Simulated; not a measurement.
# CsCaF3 (Pm-3m): Cs_i (6-fold void), q = −1, part 2 of 2

How does the lattice of CsCaF3 (Pm-3m) respond to Cs_i (6-fold void) at charge −1, and which states lie at the filling edge? The model is a cell of 60 host atoms with 1 Cs put in.

Plane-wave PAW DFT, PBEsol; relaxation and single points of a defect supercell at fixed charge in a uniform background.

So far: The starting structure; Relaxing the atoms, PBEsol.

### Step 3. Single point on the relaxed structure

Level of this step: plane-wave PAW DFT, PBEsol; single point of a charged defect supercell on the structure relaxed with PBEsol.

The relaxed structure is kept and the sampling changed to a 2×2×2 shifted mesh. This run also reports how far each state near the gap is spread.

The sampling is now a 2×2×2 shifted mesh.

qm1.point/input.yaml reads:

```yaml
crystal:
  checkpoint: "../qm1.relax.run"
  host: checkpoint
total_charge: -1
basis:
  ecutwfc: 420
  xc_grid: 2
hamiltonian:
  xc: pbesol
kpoints:
  mp_grid: { grid: [2, 2, 2], shift: [0.5, 0.5, 0.5] }
scf:
  occupations: { method: fermi_dirac, width: 0.01 }
  max_iter: 100
output:
  forces: true
  eigenvalues: true
  charged_corrections:
    epsilon: 2.41
    static_epsilon: 9.75
    defect_position: [0.666667, 0.666667, 0.25]
  eigenstates: { localisation: true }
  populations: true
  band_densities: [{ bands: [v1, v1] }, { bands: [c1, c1] }]
  write_density: true
  write_potential: true
  volumetric_format: npy
  elf: true
checkpoint:
  read: "../qm1.relax.run"
  write: "../qm1.point.run"
  compress: false
  write_wavefunctions: false
  write_every: 100000
```

Run with:

```sh
$ dft run input.yaml --threads 4 --pin off --max-ram 7536MiB --backend cpu --events-out ev --progress --plain --runs-dir out
```

Numbers of over 12 decimals in the logs are rounded to 6 here.

The log of the run:

```text
[...]
crystal.checkpoint: the structure is that of <dir>, a `relax` run, at its step 21: its result, under pbesol at a charge of -1 e; 61 atoms read, 0 with a starting moment; crystal.structure_sha256 for this input is
[...]
Crystal: 61 atoms, lattice volume = 1088.937 Å³
Basis set: ecut = 420 eV, 21293 PW (Γ), exchange–correlation on 144×180×128 points (8 copies of the dense FFT grid, shifted against one another)
Bands: 306, of which v1, the nominal top of the filled ones, is band 245 counted from 1 (244 counted from 0)
Symmetry: 1 space group operations
[...]
k-points: 4 of 8 (time reversal used)
[...]
Stability of the state it starts from, as read at its close in the unpolarized treatment: not read negative (Ritz values of 1 − χ₀K, real part plus size of imaginary part, from 1.1 to 1.4, by its mixing steps under no symmetry)
[...]
iter 1 solved again at ethr=1.66e-6 eV; its pass at ethr=3.10e-3 eV (dr2=8.14e-3 eV) is discarded
[...]
SCF iter   7: F=-123048.251138 eV  HF=-123048.251138 eV  |F-HF|=2.87e-9  |Δ(HF+E_count)|=   1.66e-8  Δρ=1.30e-6  dr2=1.71e-8  ethr=2.04e-11  ⟨swp⟩=8.0  Hψ=6960  notcnv=0
SCF 1 converged in 7 iterations: F = -123048.251138 eV  dr2 = 1.71e-8
[...]
SCF converged after 7 iterations
Free energy (F): -123048.251138 eV
[...]
Internal energy: -123048.251138 eV  (E = F + TS)
E sigma→0 (E₀):  -123048.251138 eV
Fermi energy:    10.223758 eV
[...]
--- Forces (eV/Å), atoms counted from 1 ---
  atom   1  Cs     0.00028501     0.00551517     0.00116327
  atom   2  Cs     0.00357152    -0.00018958    -0.00019138
  [... 3 atoms left out ...]
  atom   6  Ca     0.00485900    -0.01898174    -0.01666096
  [... 26 atoms left out ...]
  atom  33  Cs     0.01192572     0.00447530     0.00634852
  atom  34  Ca    -0.01149473     0.01556810    -0.00590973
  [... 1 atom left out ...]
  atom  36  Ca     0.00566264     0.01648405     0.00253105
  [... 1 atom left out ...]
  atom  38  F      0.00141343     0.01967299     0.02553295
  atom  39  F     -0.00140401    -0.01555546    -0.01125125
  [... 1 atom left out ...]
  atom  41  F      0.00709057    -0.00144812     0.00042223
  atom  42  F     -0.00636388    -0.01319200    -0.00290837
  [... 5 atoms left out ...]
  atom  48  Cs    -0.00323094     0.00495851     0.00805929
  [... 12 atoms left out ...]
  atom  61  Cs     0.00081063    -0.00236024    -0.01226593
  max |Σ_I F_I| component: 3.65e-5 eV/Å
--- Charged-cell corrections in eV (Makov–Payne, q = -1.000 e, ε = 2.410 of the electrons, 9.750 with the ions) ---
[...]
E_corr1          = +0.806253  (monopole, q²α_M/2εL)
  F Makov-Payne    = n/a  (the rows are of the electrons' constant alone; dft place-levels tells what screens the charge)
[...]
--- Band table (eV) ---
[...]
[... further k-points left out ...]
--- Löwdin populations: 61 sites ---
  site symbol       q [e]
     0     Cs      8.1168
     1     Cs      8.1448
  [... 3 atoms left out ...]
     5     Ca      8.2773
  [... 26 atoms left out ...]
    32     Cs      8.1154
    33     Ca      8.2640
  [... 1 atom left out ...]
    35     Ca      8.2765
  [... 1 atom left out ...]
    37      F      7.7687
    38      F      7.7670
  [... 1 atom left out ...]
    40      F      7.7687
    41      F      7.7661
  [... 5 atoms left out ...]
    47     Cs      8.1155
  [... 12 atoms left out ...]
    60     Cs      8.1959
  spilling = 0.011187 (of n_electrons = 490.000000)
--- Band densities, each state counted as filled ---
  window                                       electrons  max residual (eV)  cut levels
  bands: [v1, v1]                               2.000000             1.9e-9           0
  bands: [c1, c1]                               2.000000             4.1e-4           0
```

Elapsed: 2.1 min, on 4 threads of Arm Neoverse V1, shared host; peak memory 5.4 GiB.

The column dr2 measures how far the density is from self-consistency, as an energy; F and HF (Harris–Foulkes) agree once it is small.

Under PBEsol at a 2×2×2 shifted mesh the largest force component on this structure is 0.03 eV/Å.

States next to the filling edge at the first k-point, on the run's own zero (eigenstates.tsv). The participation number counts the atoms that a state is spread over, of 61; bands count from 0.

| spin | band | energy (eV) | occupation | participation | largest share on | share |
| --- | --- | --- | --- | --- | --- | --- |
| both | 239 | 3.119 | 2.00 | 12.5 | F15 | 0.18 |
| both | 240 | 3.165 | 2.00 | 10.7 | F41 | 0.23 |
| both | 241 | 3.200 | 2.00 | 10.4 | F15 | 0.22 |
| both | 242 | 3.359 | 2.00 | 3.8 | F38 | 0.46 |
| both | 243 | 3.444 | 2.00 | 4.0 | F41 | 0.42 |
| both | 244 | 9.942 | 2.00 | 12.3 | Cs61 | 0.20 |
| both | 245 | 10.505 | 0.00 | 12.4 | Cs61 | 0.19 |
| both | 246 | 10.620 | 0.00 | 11.3 | Cs61 | 0.22 |
| both | 247 | 10.852 | 0.00 | 39.7 | Cs61 | 0.06 |
| both | 248 | 11.051 | 0.00 | 28.3 | Cs33 | 0.08 |
| both | 249 | 11.306 | 0.00 | 27.6 | Ca49 | 0.10 |

Under PBEsol at the first k-point of a 2×2×2 shifted mesh, the highest filled state is spread over 12 of 61 atoms, and the lowest empty one, 0.56 eV above it, is spread over 12 of 61 atoms.

Valence electrons by atom (Löwdin), nearest atoms first, with the excess over far atoms of the same element, which can also hold differences between inequivalent host sites (the log counts sites from 0):

| atom | distance from the centre (Å) | electrons | excess |
| --- | --- | --- | --- |
| Cs61 | 0.36 | 8.196 | 0.080 |
| F42 | 2.48 | 7.766 | -0.001 |
| F39 | 2.51 | 7.767 | 0.000 |
| F41 | 2.89 | 7.769 | 0.002 |
| F38 | 2.91 | 7.769 | 0.002 |
| Cs48 | 2.95 | 8.116 | 0.000 |
| Cs33 | 2.97 | 8.115 | 0.000 |
| Ca36 | 3.17 | 8.276 | 0.009 |

Smooth density of the highest filled band in the ab plane at fractional z = 0.250, through the centre, with atoms of Ca and F and Cs within 0.45 Å of it.

Ten steps, logarithmic in the rise over the least value, from '0' (0.00 × 1e-2 Å⁻³) to '9' (3.50 × 1e-2 Å⁻³), each cell a mean:
```
0000000000000131036640000000
0000121000000000168850000000
0000220000000000268741036420
1000000000000000144432399621
4222100000015521344432255203
4332100000059831333332223214
5200000000035312455532344424
3100220000001223524641344203
0001210022023324514632322210
0000001133123323565422279620
0000012233112211333332277410
0000011022002211234432110000
0000000000059831235531110000
0001210000158610168850000000
0001100000011000168740000000
0000000000000000034300231000
0000000000000011011000111000
1000000000000143000000000000
0000000000000110000000000000
0000220000000000000000000000
0000210000000000000000000000
0000000001000000000000121000
0000000000000000000000330000
0000000000000133011110000000
```
Columns run along a (10.0 Å), rows up along b (12.7 Å). Atoms in or near the plane, at fractional coordinates: Ca at (0.99, 0.25), Ca at (0.33, 0.08), Ca at (0.66, 0.41), F at (0.17, 0.17), F at (0.50, 0.01), F at (0.83, 0.33), F at (0.14, 0.42), F at (0.50, 0.25), F at (0.83, 0.08), Ca at (0.00, 0.75), Ca at (0.31, 0.58), Ca at (0.66, 0.91), F at (0.15, 0.66), F at (0.44, 0.45) and more.

Smooth density of the lowest empty band in the ab plane at fractional z = 0.250, through the centre, with atoms of Ca and F and Cs within 0.45 Å of it.

Values in units of 1e-2 Å⁻³, 13 rows by 16 columns, each cell a mean:
```
0.0 0.0 0.0 0.0 0.0 0.0 0.0 0.0 0.0 0.0 0.2 0.2 0.1 0.0 0.0 0.0
0.0 0.0 0.1 0.0 0.0 0.0 0.0 0.0 0.0 0.1 0.2 0.1 0.1 1.7 0.9 0.0
0.7 0.4 0.0 0.0 0.0 0.0 0.2 0.6 0.0 0.1 0.2 0.2 0.1 0.3 0.1 0.2
1.0 0.2 0.0 0.0 0.0 0.0 0.2 0.3 0.2 0.3 0.3 0.3 0.2 0.1 0.2 0.8
0.0 0.0 0.1 0.0 0.1 0.2 0.2 0.4 0.7 0.4 0.1 0.3 0.2 0.2 0.1 0.0
0.0 0.0 0.0 0.3 1.4 0.9 0.3 0.1 0.2 0.6 0.4 0.1 0.1 1.5 0.7 0.0
0.0 0.0 0.0 0.1 0.1 0.1 0.1 0.6 0.1 0.1 0.1 0.0 0.0 0.1 0.0 0.0
0.0 0.0 0.1 0.0 0.0 0.0 0.3 0.8 0.0 0.1 0.1 0.1 0.0 0.0 0.0 0.0
0.0 0.0 0.0 0.0 0.0 0.0 0.0 0.0 0.0 0.0 0.0 0.0 0.0 0.0 0.0 0.0
0.0 0.0 0.0 0.0 0.0 0.0 0.0 0.0 0.0 0.0 0.0 0.0 0.0 0.0 0.0 0.0
0.0 0.0 0.0 0.0 0.0 0.0 0.0 0.0 0.0 0.0 0.0 0.0 0.0 0.0 0.0 0.0
0.0 0.0 0.0 0.0 0.0 0.0 0.0 0.0 0.0 0.0 0.0 0.0 0.0 0.0 0.0 0.0
0.0 0.0 0.0 0.0 0.0 0.0 0.0 0.0 0.0 0.0 0.0 0.0 0.0 0.0 0.0 0.0
```
Columns run along a (10.0 Å), rows up along b (12.7 Å). Atoms in or near the plane, at fractional coordinates: Ca at (0.99, 0.25), Ca at (0.33, 0.08), Ca at (0.66, 0.41), F at (0.17, 0.17), F at (0.50, 0.01), F at (0.83, 0.33), F at (0.14, 0.42), F at (0.50, 0.25), F at (0.83, 0.08), Ca at (0.00, 0.75), Ca at (0.31, 0.58), Ca at (0.66, 0.91), F at (0.15, 0.66), F at (0.44, 0.45) and more.

Valence density in the ab plane at fractional z = 0.250, through the centre, with atoms of Ca and F and Cs within 0.45 Å of it. It is the smooth field of the valence electrons, not physical close to the nuclei.

Values in units of 1e0 e/Å³, 13 rows by 16 columns, each cell a mean:
```
0.0 0.3 3.3 3.5 0.4 0.1 0.2 2.0 2.1 0.7 3.1 2.6 0.3 0.1 0.1 0.1
0.1 0.6 4.1 2.2 0.1 0.0 0.1 0.1 0.2 1.3 3.7 1.7 0.5 3.0 2.2 0.2
2.9 1.0 0.1 0.1 0.0 0.1 1.7 4.6 1.0 0.2 0.2 0.1 0.5 1.8 0.8 1.4
3.7 0.9 1.3 0.8 0.1 0.2 2.1 3.0 0.5 0.6 0.8 0.7 0.2 0.1 0.4 3.2
0.2 1.9 7.6 2.1 0.7 1.3 0.5 0.2 0.6 0.9 0.6 0.8 0.2 0.5 0.6 0.3
0.1 0.3 0.4 0.6 4.1 4.5 0.8 0.2 0.4 0.6 0.5 0.2 0.6 3.2 1.6 0.1
0.0 0.1 0.7 0.6 0.7 0.5 1.6 4.2 0.9 0.2 0.7 0.8 0.3 0.3 0.1 0.0
0.1 2.2 7.8 1.9 0.1 0.2 2.4 3.4 0.4 1.3 5.1 3.2 0.4 0.4 0.3 0.1
0.5 0.7 0.7 0.1 0.0 0.0 0.1 0.1 0.3 0.6 1.0 0.4 2.3 7.3 1.6 0.3
4.5 0.9 0.2 0.2 0.1 0.0 0.2 3.5 6.4 0.8 0.1 0.1 0.8 1.1 0.6 3.6
1.2 0.8 6.0 4.0 0.3 0.2 0.4 1.5 1.2 0.1 0.0 0.0 0.1 0.2 0.5 1.8
0.1 0.5 2.0 0.8 1.6 4.6 2.2 0.2 0.2 0.1 0.0 0.1 1.4 6.0 1.8 0.1
0.0 0.0 0.1 0.2 1.5 2.4 0.7 2.9 6.0 0.9 0.1 0.2 1.4 2.9 0.5 0.0
```
Columns run along a (10.0 Å), rows up along b (12.7 Å). Atoms in or near the plane, at fractional coordinates: Ca at (0.99, 0.25), Ca at (0.33, 0.08), Ca at (0.66, 0.41), F at (0.17, 0.17), F at (0.50, 0.01), F at (0.83, 0.33), F at (0.14, 0.42), F at (0.50, 0.25), F at (0.83, 0.08), Ca at (0.00, 0.75), Ca at (0.31, 0.58), Ca at (0.66, 0.91), F at (0.15, 0.66), F at (0.44, 0.45) and more.

From the caveats of place-levels on the PBEsol run of this state at a 2×2×2 shifted mesh, each cut to its opening words:

- charge −1: it parts from the run at its places by a charge that spreads by about 2 Å along one vector (1.6 Å or more is wide), by the spins about the atoms, where the [...]
- charge −1: its alignment with the host at atomic sites is doubtful: the mean over the far sites moves by -0.1201 eV from their farther parts to their nearer, more than [...]
- charge −1: its displacements don't fall off away from the defect: farther atoms stand 0.128 Å off the host's places

### Step 4. Outcome

| Property | Result |
| --- | --- |
| charge | −1 |
| total moment | none, the run has no spin polarisation |
| energy over the lowest state of this charge, uncorrected | 0.27 eV |
| energy gained in the first finished relaxation of this state as set up | 17.58 eV, from the start as set up |
| largest displacement from the places given at the start | 0.88 Å |
| neighbours of Cs61 | F 2.65, F 2.65, F 2.74, F 2.78, Cs 3.02, Cs 3.03, Ca 3.06 Å |
| highest filled state at the first k-point | spread over 12 of 61 atoms |
| lowest empty state at the first k-point | 0.56 eV above it, spread over 12 of 61 atoms |

**Reading.** At charge −1 the cell relaxes by 17.58 eV from its start (a figure that depends in part on that start) in its first finished relaxation; after the last one (PBEsol) atoms stand up to 0.88 Å from the places given at the start; at the first k-point the highest filled state is spread over 12 of 61 atoms and the lowest empty one lies 0.56 eV above it. place-levels (PBEsol) holds charge −1 at 2 μB (lowest) and 0 μB (0.33 eV over the lowest), and puts (0/−1) at 7.00 eV (no change of the lowest state) above the valence top, with a gap of 7.10 eV. Another run of this charge, with another spin or start, lies 0.27 eV lower under PBEsol at a 2×2×2 shifted mesh, so this is not the ground state. The energy fell by 17.576 eV from the randomly displaced start; against the sites as typed, Cs33 ends farthest off, by 0.88 Å, once the mean shift is taken out. Limits: the images are only 9.0 Å apart; PBEsol makes the gap too small and tends to spread out bound carriers; spin–orbit coupling, which can matter with heavy atoms, is left out.

[Logs are printed without paths, hosts, clocks, repeated set-up lines and the standing remarks that a program may print on its own settings, such as how far it seeks lower states.]

[Hosts, paths, dates, database ids (printed as entryN), source tags and the programs' standing remarks are cut or masked in the printed files.]

[A defect's name tells the site on which it was built; relaxed atoms can leave that site.]

[For some hosts the program warned that the k-mesh of the response run may be too coarse for force constants and the static dielectric constant; such warnings are not shown here.]
